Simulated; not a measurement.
# The substitutional impurity I_O in ZnO (P6_3mc) at charge 0, part 2 of 2

One charge state (0) of a substitutional impurity in ZnO (P6_3mc), run in a cell of 72 host atoms with 1 O taken out and 1 I put in.

Plane-wave PAW DFT, r2SCAN; relaxation and single points of a defect supercell.

So far: Starting point; Relaxation, r2SCAN.

## Step 3: Single point on the relaxed structure

Level of this step: plane-wave PAW DFT, r2SCAN; single point of a neutral defect supercell on the structure relaxed with r2SCAN; PAW set soft_1.

The relaxed structure is kept and the sampling changed to a 2×2×2 shifted mesh. This run also reports how far each state near the gap is spread, and the spin density at the nuclei.

The sampling is now a 2×2×2 shifted mesh.

Input file q0_M1.point/input.yaml:

```yaml
crystal:
  checkpoint: "../q0_M1.relax.run"
  host: checkpoint
basis:
  ecutwfc: 500
  xc_grid: 2
hamiltonian:
  xc: r2scan
  pseudopotentials: { kind: paw, paw: { folder: soft_1 } }
kpoints:
  mp_grid: { grid: [2, 2, 2], shift: [0.5, 0.5, 0.5] }
magnetization:
  spin_polarized: true
  initial_magnetization: 1
  spin_locking: { lock_magnetization: hard }
scf:
  occupations: { method: fermi_dirac, width: 0.01 }
  max_iter: 60
output:
  forces: true
  eigenvalues: true
  charged_corrections:
    epsilon: [5.3, 5.3, 5.34]
    static_epsilon: [10.07, 10.07, 10.93]
    defect_position: [0.555556, 0.444444, 0.439946]
  eigenstates: { localisation: true }
  populations: true
  efg: {}
checkpoint:
  read: "../q0_M1.relax.run"
  write: "../q0_M1.point.run"
  compress: false
  write_wavefunctions: false
  write_every: 100000
```

Launch:

```sh
$ dft run input.yaml --threads 8 --pin off --max-ram 15073MiB --backend cpu --events-out ev --progress --plain --runs-dir out
```

Numbers of over 12 decimals in the logs are rounded to 6 here.

The program printed:

```text
[...]
crystal.checkpoint: the structure is that of <dir>, a `relax` run, at its step 9: its result, under r2scan at a charge of 0 e; 72 atoms read, 0 with a starting moment; crystal.structure_sha256 for this input is
I: output.efg is read without spin–orbit coupling, which moves field gradients at and beside such atoms by some per cent and up to a factor of two; PAW files take it under magnetization.noncollinear and magnetization.spin_orbit
[...]
Crystal: 72 atoms, lattice volume = 850.248 Å³
Basis set: ecut = 500 eV, 21561 PW (Γ), exchange–correlation on 144×144×160 points (8 copies of the dense FFT grid, shifted against one another)
Bands: 402, of which v1, the nominal top of the filled ones, is band 330 counted from 1 (329 counted from 0)
Symmetry: 1 space group operations
[...]
k-points: 4 of 8 (time reversal used)
[...]
Stability of the state it starts from, as read at its close in the collinear treatment: not read, because the mixer in use, unlike msr1, does not test its closes by its own steps (another_mixer); its run was given moments
Starting moments: Σ|m| = 1 μB on 72 of 72 sites; this step starts from the density that it was given
[...]
SCF iter   9: F=-147174.319845 eV  HF=-147174.319845 eV  |F-HF|=1.40e-9  |Δ(HF+E_count)|=   1.09e-8  Δρ=1.70e-6 (↑1.70e-6 ↓1.61e-6)  dr2=6.17e-8  dr2_τ=7.08e-10  dr2_m=5.56e-10  M=1.000 μB ∫|m|=1.028 μB  ethr=1.52e-11  ⟨swp⟩=6.6  Hψ=10546  notcnv=0
SCF 1 converged in 9 iterations: F = -147174.319845 eV  dr2 = 6.17e-8
[...]
this state was not tested for a lower state beside it, because the mixer in use, unlike msr1, does not test its closes by its own steps (another_mixer; see scf.mixing.algorithm and scf.lower_state_search)
SCF converged after 9 iterations
Magnetization: 1.0000 μB (330.0000 up, 329.0000 down)
Absolute magnetization: 1.0435 μB (∫|ρ↑−ρ↓|, with the PAW one-centre terms)
[...]
Per-site moments (μB) at R_I (Å): [(0.00195646, 0.809816), (0.00188903, 0.808967), (0.00920296, 0.796646), [... 69 left out ...]
Free energy (F): -147174.319845 eV
[...]
Internal energy: -147174.319845 eV  (E = F + TS)
E sigma→0 (E₀):  -147174.319845 eV
Fermi energy:    9.692696 (↑ 10.349127, ↓ 8.369342) eV
[...]
--- Forces (eV/Å), atoms counted from 1 ---
  atom   1  Zn    -0.01030723     0.00967984     0.00618104
  atom   2  Zn     0.00652837    -0.00939712     0.01091002
  atom   3  O     -0.00235989    -0.01134418     0.00822174
  [... 7 atoms left out ...]
  atom  11  O      0.00034868     0.02658046     0.00781960
  [... 18 atoms left out ...]
  atom  30  Zn     0.01369337     0.00234064     0.00728585
  [... 2 atoms left out ...]
  atom  33  Zn    -0.00278800     0.00431987    -0.00483855
  [... 1 atom left out ...]
  atom  35  I     -0.01564884    -0.00054838    -0.02538795
  [... 1 atom left out ...]
  atom  37  Zn    -0.00090359     0.00296712     0.00537697
  atom  38  Zn     0.01340061    -0.00562726    -0.00085259
  [... 4 atoms left out ...]
  atom  43  O     -0.02274821    -0.01254852     0.00200010
  [... 18 atoms left out ...]
  atom  62  Zn     0.00281611    -0.01124333     0.00307434
  [... 4 atoms left out ...]
  atom  67  O      0.00374691     0.00862901     0.00459527
  [... 5 atoms left out ...]
  max |Σ_I F_I| component: 2.02e-3 eV/Å
--- PAW observables at the nuclei: V_zz in 10²¹ V/m², potentials from the cell's mean, atoms counted from 1 ---
  [... 4 lines on atoms farther from the defect left out ...]
  atom   3  O  V_zz =    +3.082032   η = 0.9307   by run symmetry: allowed
            electrostatic potential = -624.407405 V   contact ρ = 2155.622555 e/Å³   contact ρ_s (e/Å³): all electrons +0.417668, valence +0.413015
  [... 14 lines on atoms farther from the defect left out ...]
  atom  11  O  V_zz =    +3.026354   η = 0.9174   by run symmetry: allowed
[...]
atom  30  Zn V_zz =   +10.281004   η = 0.0307   by run symmetry: allowed
[...]
atom  33  Zn V_zz =    +9.698170   η = 0.0107   by run symmetry: allowed
[...]
atom  35  I  V_zz =    +3.665596   η = 0.2161   by run symmetry: allowed
[...]
atom  37  Zn V_zz =    +2.363279   η = 0.0388   by run symmetry: allowed
[...]
atom  38  Zn V_zz =   +10.354964   η = 0.0234   by run symmetry: allowed
[...]
atom  43  O  V_zz =    +3.026559   η = 0.9123   by run symmetry: allowed
[...]
atom  62  Zn V_zz =   +10.314828   η = 0.0321   by run symmetry: allowed
[...]
atom  67  O  V_zz =    +3.100257   η = 0.9260   by run symmetry: allowed
[...]
--- Band table (eV; the first three rows and the last of 8) ---
[...]
[... further k-points left out ...]
--- Löwdin populations: 72 sites ---
  site symbol       q [e]    m [muB]
     0     Zn     10.5254     0.0133
     1     Zn     10.5266     0.0144
     2      O      7.3169     0.0103
  [... 7 atoms left out ...]
    10      O      7.3172     0.0112
  [... 18 atoms left out ...]
    29     Zn     10.5830     0.0172
  [... 2 atoms left out ...]
    32     Zn     10.5617     0.0106
  [... 1 atom left out ...]
    34      I     17.4702     0.0123
  [... 1 atom left out ...]
    36     Zn     10.5399     0.0216
    37     Zn     10.5843     0.0183
  [... 4 atoms left out ...]
    42      O      7.3172     0.0112
  [... 18 atoms left out ...]
    61     Zn     10.5831     0.0173
  [... 4 atoms left out ...]
    66      O      7.3169     0.0103
  [... 5 atoms left out ...]
  spilling = 0.009151 (of n_electrons = 659.000000)
```

Run time: 3.8 min. Hardware: 8 threads of Arm Neoverse V2, shared host; peak memory 10 GiB.

Reading the cycles: dr2 is the Hartree energy of the density residual (eV), the measure of convergence; HF is the Harris–Foulkes estimate of the energy, which meets the free energy F at convergence.

Under r2SCAN at a 2×2×2 shifted mesh the largest force component on this structure is 0.03 eV/Å.

From eigenstates.tsv, first k-point; energies on the run's zero. The participation number counts the atoms that a state is spread over, of 72; bands count from 0.

```
spin  band  energy (eV)  occupation  participation  largest share on  share
down   323        6.939        1.00           50.2               I35   0.05
down   324        6.946        1.00           48.7               O12   0.04
down   325        6.986        1.00           53.7               O11   0.04
down   326        6.992        1.00           51.6               I35   0.04
down   327        7.114        1.00           59.4               O60   0.03
down   328        7.190        1.00           59.5               O52   0.03
down   329       10.011        0.00           69.7               O24   0.02
down   330       10.824        0.00           58.0              Zn29   0.03
down   331       10.937        0.00           57.9              Zn37   0.03
down   332       11.196        0.00           66.7               O23   0.02
down   333       11.754        0.00           58.2               O52   0.03
  up   324        6.929        1.00           48.7               O12   0.04
  up   325        6.968        1.00           53.6               O11   0.04
  up   326        6.974        1.00           51.3               I35   0.04
  up   327        7.096        1.00           59.4               O60   0.03
  up   328        7.174        1.00           59.4               O52   0.03
  up   329        9.963        1.00           69.4               O24   0.02
  up   330       10.774        0.00           57.6              Zn29   0.03
  up   331       10.893        0.00           57.9              Zn37   0.03
  up   332       11.152        0.00           66.4               O23   0.02
  up   333       11.711        0.00           58.1               O52   0.03
  up   334       11.825        0.00           57.0              Zn38   0.03
```

Löwdin populations of the atoms near the centre, and their excess over far atoms of the same element, which can also hold differences between inequivalent host sites (the log counts sites from 0):

```
atom  distance from the centre (Å)  electrons  excess
 I35                          0.12     17.470       -
Zn38                          2.50     10.584   0.051
Zn30                          2.50     10.583   0.050
Zn62                          2.50     10.583   0.050
Zn33                          2.75     10.562   0.028
Zn37                          3.27     10.540   0.007
 O43                          3.28      7.317  -0.004
 O67                          3.28      7.317  -0.004
```

The atoms' spheres hold 0.44 of the 1 μB, none over 0.02 μB.

Contact couplings A = (2/3) μ0 ge μB gN μN ρs / (2S h), for each element's most abundant magnetic isotope:

```
atom  isotope  distance from the centre (Å)  contact spin density (e/Å³)  A (MHz)
 I35     127I                          0.12                         1.60    213.4
 O19      17O                          5.60                        0.614    -55.1
 O24      17O                          5.59                        0.612    -55.0
 O16      17O                          5.59                        0.603    -54.1
 O48      17O                          5.59                        0.600    -53.9
 O40      17O                          3.36                        0.548    -49.2
Zn37     67Zn                          3.27                         1.17     48.6
 O64      17O                          3.36                        0.524    -47.1
 O32      17O                          3.36                        0.523    -47.0
 O39      17O                          5.13                        0.509    -45.7
```

## Step 4: What came out

- charge: 0
- total moment: 1.00 μB, locked in the input
- energy gained in the first finished relaxation of this state as set up: 12.75 eV, from the randomly displaced start
- largest displacement from the ideal sites: 0.78 Å
- neighbours of I35: Zn 2.55, Zn 2.55, Zn 2.55, Zn 2.63, O 3.26, O 3.26, O 3.27, O 3.28, O 3.28, O 3.29, O 3.29, O 3.29, O 3.29 Å
- move of I35 off its site: 0.13 Å
- states at the filling edge: highest filled above lowest empty

What this shows: At charge 0 the cell relaxes by 12.75 eV from its start (a figure that depends in part on that start) in its first finished relaxation; after the last one (r2SCAN) atoms stand up to 0.78 Å from the ideal sites. The energy fell by 12.750 eV from the randomly displaced start; against the sites as typed, Zn33 ends farthest off, by 0.78 Å, once the mean shift is taken out. Under r2SCAN at a 2×2×2 shifted mesh, the highest filled level lies above the lowest empty one, over k-points or spin channels, under a smearing of 0.01 eV. Under r2SCAN the spin or a carrier reads as spread out; as far as it is, those hyperfine couplings shrink as the cell grows and aren't those of a centre alone. What this leaves open: r2SCAN makes the gap too small and tends to spread out bound carriers; spin–orbit coupling, which can matter with heavy atoms, is left out.

[Logs are printed without paths, hosts, clocks, repeated set-up lines and the standing remarks that a program may print on its own settings, such as how far it seeks lower states.]

[Hosts, paths, dates, database ids (printed as entryN), source tags and the programs' standing remarks are cut or masked in the printed files.]

[A defect's name tells the site on which it was built; relaxed atoms can leave that site.]

[For some hosts the program warned that the k-mesh of the response run may be too coarse for force constants and the static dielectric constant; such warnings are not shown here.]
